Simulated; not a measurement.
## KAsF6 (R-3): Se_F, q = 0

One charge state (0) of a substitutional impurity in KAsF6 (R-3), run in a cell of 64 host atoms with 1 F taken out and 1 Se put in.

Program: an electronic-structure code. Level of theory: plane-wave PAW DFT, PBEsol; relaxation and single points of a defect supercell. Results are calculated unless marked as measured.

## (1) The starting structure

The cell holds 64 atoms: 8 K, 8 As, 47 F and 1 Se. Cell: a = 9.871 Å, b = 9.871 Å, c = 9.871 Å, α = 98.2°, β = 98.2°, γ = 98.2°. It derives from KAsF6 (space group R-3). Nearest the centre at fractional (0.388, 0.361, 0.538): Se14 at 0.00 Å, As58 at 1.75 Å, F23 at 2.46 Å, F37 at 2.46 Å, F32 at 2.50 Å, F43 at 2.50 Å, K9 at 2.91 Å, F11 at 2.93 Å.

Structure file:

```xyz
64
Lattice="7.4595 4.3068 4.8216 -7.4595 4.3068 4.8216 0.0000 -8.6135 4.8216" Properties=species:S:1:pos:R:3 pbc="T T T"
K     0.0000    0.0000    3.6162
As    0.0000    0.0000    0.0000
F    -2.4125    1.6239    3.4377
F    -0.2001   -2.9012    3.4377
F    -2.6126   -1.2774    3.7947
F     0.2001    2.9012    3.7947
F     2.4125   -1.6239    3.7947
F     2.6126    1.2774    3.4377
K     0.0000   -4.3068    6.0271
As    0.0000   -4.3068    2.4108
F    -2.4125   -2.6829    5.8485
F    -0.2001   -7.2080    5.8485
F    -2.6126   -5.5841    6.2056
Se    0.2001   -1.4055    6.2056
F     2.4125   -5.9306    6.2056
F     2.6126   -3.0294    5.8485
K    -3.7298    2.1534    6.0271
As   -3.7298    2.1534    2.4108
F    -6.1423    3.7773    5.8485
F    -3.9298   -0.7478    5.8485
F    -6.3423    0.8760    6.2056
F    -3.5297    5.0546    6.2056
F    -1.3173    0.5295    6.2056
F    -1.1172    3.4307    5.8485
K    -3.7298   -2.1534    8.4379
As   -3.7298   -2.1534    4.8216
F    -6.1423   -0.5295    8.2594
F    -3.9298   -5.0546    8.2594
F    -6.3423   -3.4307    8.6164
F    -3.5297    0.7478    8.6164
F    -1.3173   -3.7773    8.6164
F    -1.1172   -0.8760    8.2594
K     3.7298    2.1534    6.0271
As    3.7298    2.1534    2.4108
F     1.3173    3.7773    5.8485
F     3.5297   -0.7478    5.8485
F     1.1172    0.8760    6.2056
F     3.9298    5.0546    6.2056
F     6.1423    0.5295    6.2056
F     6.3423    3.4307    5.8485
K     3.7298   -2.1534    8.4379
As    3.7298   -2.1534    4.8216
F     1.3173   -0.5295    8.2594
F     3.5297   -5.0546    8.2594
F     1.1172   -3.4307    8.6164
F     3.9298    0.7478    8.6164
F     6.1423   -3.7773    8.6164
F     6.3423   -0.8760    8.2594
K     0.0000    4.3068    8.4379
As    0.0000    4.3068    4.8216
F    -2.4125    5.9306    8.2594
F    -0.2001    1.4055    8.2594
F    -2.6126    3.0294    8.6164
F     0.2001    7.2080    8.6164
F     2.4125    2.6829    8.6164
F     2.6126    5.5841    8.2594
K     0.0000    0.0000   10.8487
As    0.0000    0.0000    7.2325
F    -2.4125    1.6239   10.6702
F    -0.2001   -2.9012   10.6702
F    -2.6126   -1.2774   11.0272
F     0.2001    2.9012   11.0272
F     2.4125   -1.6239   11.0272
F     2.6126    1.2774   10.6702
```

Known beforehand: the electronic dielectric constant, (1.98, 1.98, 2.03), and the static one, (8.00, 8.00, 5.61), from a response run on this crystal (DFPT, PBEsol) at that run's own cell.

The cell's shortest repeat is 9.9 Å.

Spin is on, and the cell's moment is fixed at 1 μB.

## (2) Relaxation, PBEsol

Each atom starts 0.05 Å or so off its site in a random direction. Forces are taken at one point at (¼, ¼, ¼). The electron count is odd, so at least one spin is unpaired; this run locks the moment at 1 μB.

q0_M1.relax/input.yaml

```yaml
crystal:
  lattice:
    - [3.72977323, 2.15338558, 2.41082324]
    - [-3.72977323, 2.15338558, 2.41082324]
    - [0.0, -4.30677116, 2.41082324]
  atoms:
    - { symbol: K, position: [0.5, 0.5, 0.5] }
    - { symbol: As, position: [0.0, 0.0, 0.0] }
    - { symbol: F, position: [0.27758829, 0.92441315, 0.22395147] }
    - { symbol: F, position: [0.22395147, 0.27758829, 0.92441315] }
    - { symbol: F, position: [0.07558685, 0.77604853, 0.72241171] }
    - { symbol: F, position: [0.77604853, 0.72241171, 0.07558685] }
    - { symbol: F, position: [0.72241171, 0.07558685, 0.77604853] }
    - { symbol: F, position: [0.92441315, 0.22395147, 0.27758829] }
  supercell: [2, 2, 2]
  defects: [{ substitution: { at: 13, symbol: Se } }]
basis:
  ecutwfc: 420
  xc_grid: 2
hamiltonian:
  xc: pbesol
kpoints:
  mp_grid: { grid: [1, 1, 1], shift: [0.25, 0.25, 0.25] }
magnetization:
  spin_polarized: true
  initial_magnetization: 1
  spin_locking: { lock_magnetization: hard }
scf:
  occupations: { method: fixed }
  max_iter: 100
output:
  forces: true
  charged_corrections: { epsilon: [1.98, 1.98, 2.03], static_epsilon: [8.0, 8.0, 5.61] }
relax:
  f_tol: 0.02
  max_steps: 80
  random_displacement: { amplitude: 0.05, seed: 2512 }
checkpoint:
  write: "../q0_M1.relax.run"
  compress: false
  write_wavefunctions: true
  write_every: 100000
```

Launch:

```sh
dft run input.yaml --threads 4 --pin off --max-ram 7536MiB --backend cpu --events-out ev --progress --plain --runs-dir out
```

Numbers of over 12 decimals in the logs are rounded to 6 here.

The log of the run:

```text
[... repeated set-up lines and file paths are left out, and long positions are rounded to six places ...]
Engine: dft, x86_64-unknown-linux-gnu
Pseudopotentials: kind: paw
Pseudopotential: K, paw, valence charge 9, recommended cutoff 420 eV (normal), K.paw
Pseudopotential: As, paw, valence charge 15, recommended cutoff 420 eV (normal), As.paw
Pseudopotential: F, paw, valence charge 7, recommended cutoff 420 eV (normal), F.paw
Pseudopotential: Se, paw, valence charge 16, recommended cutoff 420 eV (normal), Se.paw
Functional definition: PBEsol
  exchange = pbesol_x
  correlation = pbesol_c
Crystal: 64 atoms, lattice volume = 929.417 Å³
Basis set: ecut = 420 eV, 18215 PW (Γ), exchange–correlation on 144×144×144 points (8 copies of the dense FFT grid, shifted against one another)
Bands: 333, of which v1, the nominal top of the filled ones, is band 269 counted from 1 (268 counted from 0)
Symmetry: 1 space group operations
k-points: 1
Non-local potential: K, projectors of the file, l = 0: 3, l = 1: 2, l = 2: 2
Non-local potential: As, projectors of the file, l = 0: 2, l = 1: 2, l = 2: 3, l = 3: 1
Non-local potential: F, projectors of the file, l = 0: 2, l = 1: 2, l = 2: 1
Non-local potential: Se, projectors of the file, l = 0: 2, l = 1: 2, l = 2: 3, l = 3: 1
PAW form: soft (Blöchl's): semilocal exchange-correlation on the pseudo side does not see the compensation charge
PAW frozen core: K, regenerated for the run's functional, and the local potential with it (the file was generated under x = pbe(κ = 0.804, μ = 0.219515), c = pbe(β = 0.066725))
PAW frozen core: As, regenerated for the run's functional, and the local potential with it (the file was generated under x = pbe(κ = 0.804, μ = 0.219515), c = pbe(β = 0.066725))
PAW frozen core: F, regenerated for the run's functional, and the local potential with it (the file was generated under x = pbe(κ = 0.804, μ = 0.219515), c = pbe(β = 0.066725))
PAW frozen core: Se, regenerated for the run's functional, and the local potential with it (the file was generated under x = pbe(κ = 0.804, μ = 0.219515), c = pbe(β = 0.066725))
PAW one-centre angular grid: K, 110 points (default); XC on 64 Gauss nodes
PAW one-centre angular grid: As, 590 points (default); XC on 64 Gauss nodes
PAW one-centre angular grid: F, 110 points (default); XC on 64 Gauss nodes
PAW one-centre angular grid: Se, 590 points (default); XC on 64 Gauss nodes
Initial density: superposition of atomic densities (chi_scale 0.1, normalization cell, long waves kept (reshape's long-wave potential 0.55 eV rms))
Starting moments: Σ|m| = 1 μB on 64 of 64 sites
Initial wavefunctions: pseudopotential atomic-orbital guess
Functional: x = pbesol(κ = 0.804, μ = 0.123457), c = pbesol(β = 0.046)
SCF iter   1: F=—  HF=-93734.941013 eV  |F-HF|=—  |Δ(HF+E_count)|=         —  Δρ=5.27e-2 (↑5.09e-2 ↓5.27e-2)  dr2=1.08e2  dr2_m=2.26e-1  M=1.000 μB ∫|m|=1.071 μB  β_m=0.30  ethr=3.10e-3  ⟨swp⟩=6.0  Hψ=2540  notcnv=0  defer=120
preconditioner: auto → Resta (q_TF=auto, 2.490 Å⁻¹)  ε∞=3.5  [insulator: Δε(μ)=0.130 eV  Ē_g=15.953 eV  n_scr=230 (ndim 8)  ℏωp=25.3 eV  f_vac=0.113  ε∞_Penn≈3.5]
spin=Collinear: Resta preconditioning applied to the charge; magnetization (m = ρ↑ − ρ↓) channel mixes plain (no charge-response kernel on spin).
SCF iter   2: F=—  HF=-93709.711499 eV  |F-HF|=—  |Δ(HF+E_count)|=    2.52e1  Δρ=3.06e-2 (↑2.94e-2 ↓3.06e-2)  dr2=4.52e1  dr2_m=9.43e-2  M=1.000 μB ∫|m|=1.067 μB  β_m=0.50  ethr=3.10e-3  ⟨swp⟩=4.0  Hψ=1282  notcnv=0  defer=124
SCF iter   3: F=—  HF=-93694.520547 eV  |F-HF|=—  |Δ(HF+E_count)|=    1.52e1  Δρ=1.68e-2 (↑1.12e-2 ↓1.68e-2)  dr2=6.01e0  dr2_m=2.95e-1  M=1.000 μB ∫|m|=1.189 μB  β_m=0.53  ethr=3.10e-3  ⟨swp⟩=3.0  Hψ=1271  notcnv=0  defer=114
SCF iter   4: F=—  HF=-93692.662044 eV  |F-HF|=—  |Δ(HF+E_count)|=    1.86e0  Δρ=7.06e-3 (↑5.40e-3 ↓7.06e-3)  dr2=1.52e0  dr2_m=8.82e-2  M=1.000 μB ∫|m|=1.157 μB  β_m=0.65  ethr=1.12e-3  ⟨swp⟩=2.0  Hψ=1267  notcnv=0  defer=119
SCF iter   5: F=—  HF=-93692.198873 eV  |F-HF|=—  |Δ(HF+E_count)|=   4.63e-1  Δρ=2.94e-3 (↑2.40e-3 ↓2.94e-3)  dr2=3.11e-1  dr2_m=3.91e-3  M=1.000 μB ∫|m|=1.118 μB  β_m=0.69  ethr=2.83e-4  ⟨swp⟩=2.0  Hψ=1062  notcnv=0  defer=124
SCF iter   6: F=—  HF=-93692.132522 eV  |F-HF|=—  |Δ(HF+E_count)|=   6.64e-2  Δρ=1.11e-3 (↑1.07e-3 ↓1.11e-3)  dr2=3.98e-2  dr2_m=2.61e-4  M=1.000 μB ∫|m|=1.100 μB  β_m=0.73  ethr=5.80e-5  ⟨swp⟩=3.0  Hψ=938  notcnv=0  defer=125
SCF iter   7: F=—  HF=-93692.134630 eV  |F-HF|=—  |Δ(HF+E_count)|=   2.11e-3  Δρ=6.66e-4 (↑5.84e-4 ↓6.66e-4)  dr2=1.03e-2  dr2_m=1.38e-4  M=1.000 μB ∫|m|=1.097 μB  β_m=0.71  ethr=7.40e-6  ⟨swp⟩=3.0  Hψ=1179  notcnv=0  defer=125
SCF iter   8: F=—  HF=-93692.135430 eV  |F-HF|=—  |Δ(HF+E_count)|=   8.00e-4  Δρ=2.49e-4 (↑1.88e-4 ↓2.49e-4)  dr2=1.23e-3  dr2_m=4.29e-5  M=1.000 μB ∫|m|=1.096 μB  β_m=0.67  ethr=1.93e-6  ⟨swp⟩=2.0  Hψ=1092  notcnv=0  defer=125
SCF iter   9: F=—  HF=-93692.136359 eV  |F-HF|=—  |Δ(HF+E_count)|=   9.29e-4  Δρ=9.97e-5 (↑7.60e-5 ↓9.97e-5)  dr2=2.09e-4  dr2_m=6.73e-6  M=1.000 μB ∫|m|=1.095 μB  β_m=0.69  ethr=2.29e-7  ⟨swp⟩=2.0  Hψ=1148  notcnv=0  defer=118
SCF iter  10: F=—  HF=-93692.136466 eV  |F-HF|=—  |Δ(HF+E_count)|=   1.07e-4  Δρ=4.00e-5 (↑3.38e-5 ↓4.00e-5)  dr2=3.95e-5  dr2_m=6.68e-7  M=1.000 μB ∫|m|=1.095 μB  β_m=0.65  ethr=3.90e-8  ⟨swp⟩=2.0  Hψ=971  notcnv=0  defer=120
SCF iter  11: F=—  HF=-93692.136478 eV  |F-HF|=—  |Δ(HF+E_count)|=   1.24e-5  Δρ=1.38e-5 (↑1.24e-5 ↓1.38e-5)  dr2=6.47e-6  dr2_m=6.82e-8  M=1.000 μB ∫|m|=1.095 μB  β_m=0.71  ethr=1.86e-9  ⟨swp⟩=4.0  Hψ=2285  notcnv=0
SCF iter  12: F=-93692.136482 eV  HF=-93692.136482 eV  |F-HF|=5.10e-8  |Δ(HF+E_count)|=   3.75e-6  Δρ=5.01e-6 (↑4.73e-6 ↓5.01e-6)  dr2=1.15e-6  dr2_m=6.54e-9  M=1.000 μB ∫|m|=1.095 μB  ethr=1.20e-9  ⟨swp⟩=4.0  Hψ=1758  notcnv=0
SCF 1 converged in 12 iterations: F = -93692.136482 eV  dr2 = 1.15e-6
  greatest PAW one-centre occupation: 1.000 electrons in one spin orbital (limit 2), on the As atom at site 57 (counted from 0), in its partial waves of l = 2
relax step   1: F+E_penalty+E_count = -93692.13648200 eV  Δ(F+E_penalty+E_count) = +0.000e0 eV  max|allowed force component| = 1.908e1 eV/Å  Δτ_max = 0.0000 Å  (12 SCF iters, dr2 threshold 1.00e-5 eV, accepted)
[... the SCF cycles and remarks between the steps are left out from here to the last step ...]
relax step   2: F+E_penalty+E_count = -93696.15955407 eV  Δ(F+E_penalty+E_count) = -4.023e0 eV  max|allowed force component| = 4.931e0 eV/Å  Δτ_max = 0.1910 Å  (6 SCF iters, dr2 threshold 1.00e-4 eV, accepted)
relax step   3: F+E_penalty+E_count = -93697.69291726 eV  Δ(F+E_penalty+E_count) = -1.533e0 eV  max|allowed force component| = 1.607e0 eV/Å  Δτ_max = 0.1935 Å  (6 SCF iters, dr2 threshold 1.00e-4 eV, accepted)
relax step   4: F+E_penalty+E_count = -93698.22379668 eV  Δ(F+E_penalty+E_count) = -5.309e-1 eV  max|allowed force component| = 5.179e-1 eV/Å  Δτ_max = 0.1946 Å  (6 SCF iters, dr2 threshold 1.00e-4 eV, accepted)
relax step   5: F+E_penalty+E_count = -93698.32481053 eV  Δ(F+E_penalty+E_count) = -1.010e-1 eV  max|allowed force component| = 2.644e-1 eV/Å  Δτ_max = 0.1226 Å  (7 SCF iters, dr2 threshold 2.79e-5 eV, accepted)
relax step   6: F+E_penalty+E_count = -93698.34262314 eV  Δ(F+E_penalty+E_count) = -1.781e-2 eV  max|allowed force component| = 9.686e-2 eV/Å  Δτ_max = 0.0545 Å  (6 SCF iters, dr2 threshold 7.26e-6 eV, accepted)
relax step   7: F+E_penalty+E_count = -93698.34882047 eV  Δ(F+E_penalty+E_count) = -6.197e-3 eV  max|allowed force component| = 5.176e-2 eV/Å  Δτ_max = 0.0638 Å  (8 SCF iters, dr2 threshold 1.26e-6 eV, accepted)
relax step   8: F+E_penalty+E_count = -93698.35219535 eV  Δ(F+E_penalty+E_count) = -3.375e-3 eV  max|allowed force component| = 6.019e-2 eV/Å  Δτ_max = 0.0307 Å  (8 SCF iters, accepted)
relax step   9: F+E_penalty+E_count = -93698.35153048 eV  Δ(F+E_penalty+E_count) = +6.649e-4 eV  max|allowed force component| = 6.328e-2 eV/Å  Δτ_max = 0.0481 Å  (7 SCF iters, dr2 threshold 1.03e-6 eV, rejected (line search))
relax step  10: F+E_penalty+E_count = -93698.35300930 eV  Δ(F+E_penalty+E_count) = -8.140e-4 eV  max|allowed force component| = 4.444e-2 eV/Å  Δτ_max = 0.0240 Å  (8 SCF iters, accepted)
relax step  11: F+E_penalty+E_count = -93698.35375306 eV  Δ(F+E_penalty+E_count) = -7.438e-4 eV  max|allowed force component| = 4.961e-3 eV/Å  Δτ_max = 0.0154 Å  (6 SCF iters, dr2 threshold 1.08e-6 eV, accepted)
iter 1 solved again at ethr=7.72e-11 eV; its pass at ethr=3.10e-3 eV (dr2=4.14e-7 eV) is discarded
SCF iter   1: F=—  HF=-93698.353753 eV  |F-HF|=—  |Δ(HF+E_count)|=         —  Δρ=3.85e-6 (↑3.85e-6 ↓3.85e-6)  dr2=4.15e-7  dr2_m=4.67e-10  M=1.000 μB ∫|m|=1.104 μB  β_m=0.30  ethr=7.72e-11  ⟨swp⟩=1.0  Hψ=1648  notcnv=0  defer=112
SCF iter   2: F=—  HF=-93698.353753 eV  |F-HF|=—  |Δ(HF+E_count)|=   2.98e-8  Δρ=1.59e-6 (↑1.58e-6 ↓1.59e-6)  dr2=1.21e-7  dr2_m=3.17e-10  M=1.000 μB ∫|m|=1.104 μB  β_m=0.41  ethr=7.72e-11  ⟨swp⟩=2.0  Hψ=800  notcnv=0  defer=112
SCF iter   3: F=-93698.353753 eV  HF=-93698.353753 eV  |F-HF|=1.97e-8  |Δ(HF+E_count)|=   3.70e-8  Δρ=8.17e-7 (↑8.05e-7 ↓8.17e-7)  dr2=4.50e-8  dr2_m=1.19e-10  M=1.000 μB ∫|m|=1.104 μB  ethr=1.86e-11  ⟨swp⟩=3.0  Hψ=1673  notcnv=0
SCF 12 converged in 3 iterations: F = -93698.353753 eV  dr2 = 4.50e-8
relax step  12: F+E_penalty+E_count = -93698.35375326 eV  Δ(F+E_penalty+E_count) = -1.938e-7 eV  max|allowed force component| = 4.902e-3 eV/Å  Δτ_max = 0.0000 Å  (3 SCF iters, accepted)
NSCF: frozen V_eff on 1 k-points
the band table was solved once a step of the walk had ended and its energy, with any forces and stress, was formed, with the checks that follow a solve (2779 applications of the Hamiltonian). They found nothing against the state; [...]
SCF converged after 3 iterations
Magnetization: 1.0000 μB (269.0000 up, 268.0000 down)
Absolute magnetization: 1.0760 μB (∫|ρ↑−ρ↓|, with the PAW one-centre terms)
Spin contamination: 0.0031 ħ² per cell (⟨S²⟩ above its minimum at these occupations)
Per-site moments (μB) at R_I (Å): [(-0.000289687, 1.105132), (-4.016912781511734e-6, 0.719710), (5.609601981977787e-6, 0.724742), [... 61 left out ...]
Free energy (F): -93698.353753 eV
Harris-Foulkes:  -93698.353753 eV  (|F-HF|=1.97e-8)
Internal energy: -93698.353753 eV  (E = F + TS)
E sigma→0 (E₀):  -93698.353753 eV
Fermi energy:    3.584210 (↑ 3.277843, ↓ 3.584210) eV
--- Per-component energies (eV) ---
  E_band       = -6242.790639
  E_kinetic    = 12662.851479
  E_local      = -60361.294484  (includes V_loc(G=0)·N_el)
  E_nonlocal   = -2296.063783
  E_hartree    = 25956.217333
  E_xc         = -5468.455781
  E_vxc        = -6774.774170  (∫ρ·V_xc dr)
  E_paw        = -31483.711525  (= ΣΔE_a)
  E_vpaw       = -1386.039494  (= ΣTr[D̂ρ^β])
  E_aug_tail   = 0.094862  (compensation charges beyond the density's cutoff)
  E_ewald      = -32719.589619
  E_core_change = 11.597765  (= ΣΔE_core)
  E_smearing   = -0.000000  (= −TS)
  E_closure    = 0.000000  (closes the sum)
  Σ components = -93698.353753   (vs F -93698.353753, Δ=0.00e0)
--- Forces (eV/Å), atoms counted from 1 ---
  atom   1  K     -0.00098146     0.00490309    -0.00269998
  atom   2  As    -0.00085651     0.00040087    -0.00021626
  [... 6 atoms left out ...]
  atom   9  K     -0.00014990    -0.00265699     0.00096864
  [... 1 atom left out ...]
  atom  11  F      0.00261141    -0.00107281     0.00098867
  [... 2 atoms left out ...]
  atom  14  Se     0.00201372     0.00191232    -0.00031309
  [... 1 atom left out ...]
  atom  16  F     -0.00197262    -0.00099629     0.00019882
  [... 6 atoms left out ...]
  atom  23  F     -0.00089459    -0.00141960     0.00008279
  [... 8 atoms left out ...]
  atom  32  F     -0.00042602     0.00115853    -0.00058883
  [... 4 atoms left out ...]
  atom  37  F     -0.00043495    -0.00143291    -0.00218962
  [... 5 atoms left out ...]
  atom  43  F      0.00202409     0.00124316     0.00086878
  [... 14 atoms left out ...]
  atom  58  As     0.00105310    -0.00271388    -0.00052438
  [... 6 atoms left out ...]
  max |Σ_I F_I| component: 4.76e-5 eV/Å
--- Band table (eV) ---
  k-point 0 ↑: bands = ["-43.3100", "-43.3024", "-43.0512", "-42.9634", [... 325 left out ...] "13.6013", "13.6337", "13.6637", "13.6974"]
  k-point 0 ↓: bands = ["-43.1623", "-43.1587", "-42.9354", "-42.9144", [... 325 left out ...] "13.6059", "13.6392", "13.6732", "13.7018"]
--- Relaxed structure (12 steps of the walk, 11 accepted, 0 SCFs on fresh bases) ---
  F+E_penalty+E_count = -93698.35375326 eV   max|allowed force component| = 4.902e-3 eV/Å
  atoms:
    - { symbol: K, position: [0.249020, 0.252205, 0.213907] }
    - { symbol: As, position: [-0.012969, -0.007038, 0.006494] }
    [... 6 atoms left out ...]
    - { symbol: K, position: [0.227569, 0.235083, 0.786448] }
    [... 1 atom left out ...]
    - { symbol: F, position: [0.142439, 0.461468, 0.611469] }
    [... 2 atoms left out ...]
    - { symbol: Se, position: [0.358671, 0.330007, 0.533591] }
    [... 1 atom left out ...]
    - { symbol: F, position: [0.459327, 0.102037, 0.641551] }
    [... 6 atoms left out ...]
    - { symbol: F, position: [0.382837, 0.567817, 0.383478] }
    [... 8 atoms left out ...]
    - { symbol: F, position: [0.482616, 0.632412, 0.640905] }
    [... 4 atoms left out ...]
    - { symbol: F, position: [0.563018, 0.412131, 0.352955] }
    [... 5 atoms left out ...]
    - { symbol: F, position: [0.658906, 0.475400, 0.609969] }
    [... 14 atoms left out ...]
    - { symbol: As, position: [0.516534, 0.516150, 0.497185] }
    [... 6 atoms left out ...]
```

The job ended after 3.6 min (4 threads of Intel Xeon 6975P-C (Granite Rapids), shared host; peak memory 3.5 GiB; 14 min of CPU time).

Step by step:

```tsv
step	energy less that of the first step (eV)	largest force component (eV/Å)
1	0.0000	19.0828
2	-4.0231	4.9307
3	-5.5564	1.6072
4	-6.0873	0.5179
5	-6.1883	0.2644
6	-6.2061	0.0969
7	-6.2123	0.0518
8	-6.2157	0.0602
9	-6.2150	0.0633
10	-6.2165	0.0444
11	-6.2173	0.0050
12	-6.2173	0.0049
```

Relaxation step 9 was tried and not accepted.

The atoms that moved most (Å, from the sites as typed, ahead of the random displacement, the mean shift of all atoms taken out):

```tsv
atom	dx	dy	dz	length
K9	-0.056	-0.475	-0.007	0.478
Se14	0.014	-0.225	-0.315	0.387
K1	-0.024	0.316	-0.171	0.360
F23	-0.063	0.262	0.225	0.351
F37	0.008	0.284	0.196	0.345
F32	0.000	0.158	0.205	0.258
F52	0.024	0.126	0.205	0.242
F43	0.052	0.161	0.149	0.225
```

The largest force component ends at 0.0049 eV/Å, within the tolerance of 0.02 eV/Å. The energy fell by 6.22 eV, counted from the randomly displaced start.

Neighbours of Se14 at the end:

```tsv
atom	distance (Å)
As58	2.338
F11	2.793
F16	2.864
F4	2.897
F23	2.948
F37	2.979
F32	3.037
F43	3.043
F7	3.101
```

[end of part 1 of 2]

[Logs are printed without paths, hosts, clocks, repeated set-up lines and the standing remarks that a program may print on its own settings, such as how far it seeks lower states.]

[Hosts, paths, dates, database ids (printed as entryN), source tags and the programs' standing remarks are cut or masked in the printed files.]

[A defect's name tells the site on which it was built; relaxed atoms can leave that site.]

[For some hosts the program warned that the k-mesh of the response run may be too coarse for force constants and the static dielectric constant; such warnings are not shown here.]
